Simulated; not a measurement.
Computed results, one entry a study.

```
SnSb (F-43m): phonons and vibrational spectra
1.0
     0.00000    3.38590    3.38590
     3.38590    0.00000    3.38590
     3.38590    3.38590    0.00000
Sn Sb
1 1
Direct
  0.00000 0.00000 0.00000
  0.75000 0.75000 0.75000
# method: DFT PBEsol, scalar-relativistic, plane waves, PAW; PAW set soft_1
# program: unnamed code
# settings of one run: cutoff 420 eV, 12×12×12 k-mesh, 4×4×4 q-mesh, Methfessel-Paxton occupations, smearing width 0.2 eV, PAW set soft 1
# cost: 4 runs, 11 min in all on 4 threads of Arm Neoverse V1, shared host (the runs of this entry)
# notes: The program’s warnings: eigensolver not converged and vibrations at or below zero. Where the functional closes the gap at Γ, the partly filled states at that one point of a Γ-centred mesh soften the zone-centre modes by up to a few per cent. With no gap, or one that is small against the smearing, the frequencies hang on the k mesh and the smearing, most of all near Kohn anomalies. The phonon runs are without spin polarisation, although the cell has an odd electron count. Spin-orbit coupling is left out, which can matter for the heavy elements here. The PAW files were made for PBE and serve the other functionals too. A phonon run warned that its eigensolver left some bands unconverged in a pass. [rest of the remark cut]
# space group after relaxation (within 0.01 Å): F-43m
# volume per atom: 38.8 Å³
# electronic character: no gap on this mesh
# highest optical mode at the zone centre (no LO-TO term): 137 cm⁻¹
# lowest optical zone-centre mode: 137 cm⁻¹
# lowest mode on the q mesh (acoustic modes at Γ apart): -35.6 cm⁻¹
# highest frequency on the path or at a solved wavevector: 145 cm⁻¹
# imaginary modes on the 4×4×4 q mesh: yes
```

[Logs are printed without paths, hosts, clocks, repeated set-up lines and the standing remarks that a program may print on its own settings, such as how far it seeks lower states.]

[Hosts, paths, dates, database ids (printed as entryN), source tags and the programs' standing remarks are cut or masked in the printed files.]
